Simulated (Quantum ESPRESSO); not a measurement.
## ZrO2 (Cubic zirconia): pressure against volume, fitted and tested on a withheld row

The database entry behind the starting cell differs from later determinations by our own check (about 0.5 % short), so it need not match the best structure at ambient conditions.

System: ZrO2 (Cubic zirconia), 1 Zr and 2 O in the cell, space group Fm-3m. From the study “ZrO2 (Cubic zirconia): phonons under pressure, with a fit”.

Method: DFT LDA, scalar-relativistic, plane waves, PseudoDojo norm-conserving pseudopotentials (Quantum ESPRESSO 7.5). Settings shared by all rows: cutoff 92 Ry, 8×8×8 k-mesh, fixed occupations, SCF threshold 1.00e-12 Ry.

Each row is one run; the cell is scaled evenly and the fractional positions agree within 0.0002.

The table, with one value held back (times on 4 MPI ranks of Arm Neoverse N1, shared host):

```csv
volume (Å³/atom),pressure (GPa),time
9.9097,20.00,29 s
10.026,16.00,25 s
10.148,?,24 s
10.279,8.00,26 s
10.419,4.00,28 s
10.569,0.00,23 s
10.732,-4.00,26 s
```

**Question.** Choose a law, fit it, and give the withheld pressure (volume = 10.148 Å³/atom).

**Law.** The bulk modulus is B = −dP/d ln V, and it changes with volume, so the pressure is fitted as a parabola in u = ln(V/10.279). In symbols, P = c0 + c1 u + c2 u², with pressure in GPa.

**Fit.** Least squares on 6 rows gives c0 = 8.0082, c1 = -305.111 and c2 = 619.314.

```csv
volume (Å³/atom),u,computed,fit,computed − fit
9.9097,-0.036589,20.00,20.001,-0.001
10.026,-0.024921,16.00,15.997,0.003
10.279,0,8.00,8.008,-0.008
10.419,0.013528,4.00,3.994,0.006
10.569,0.027822,0.00,-0.001,0.001
10.732,0.043127,-4.00,-3.998,-0.002
```

At V = 10.279, where u = 0, the slope gives B = −dP/d ln V = 305 GPa. The fit crosses zero pressure at u = 0.0278, V = 10.57 Å³/atom.

**Prediction.** At volume = 10.148 Å³/atom, u = -0.012826, so the law predicts 12.024 GPa. The computed value is 12.00 GPa, 0.024 below the prediction (0.2 % of it). The row lies between fitted rows, so this is an interpolation. The miss is 5.3 times the rms residual of the fit, 0.004.

[Host names and launcher messages were left out of these logs when they were recorded.]

[Logs are printed without paths, hosts, clocks, repeated set-up lines and the standing remarks that a program may print on its own settings, such as how far it seeks lower states.]

[Hosts, paths, dates, database ids (printed as entryN), source tags and the programs' standing remarks are cut or masked in the printed files.]
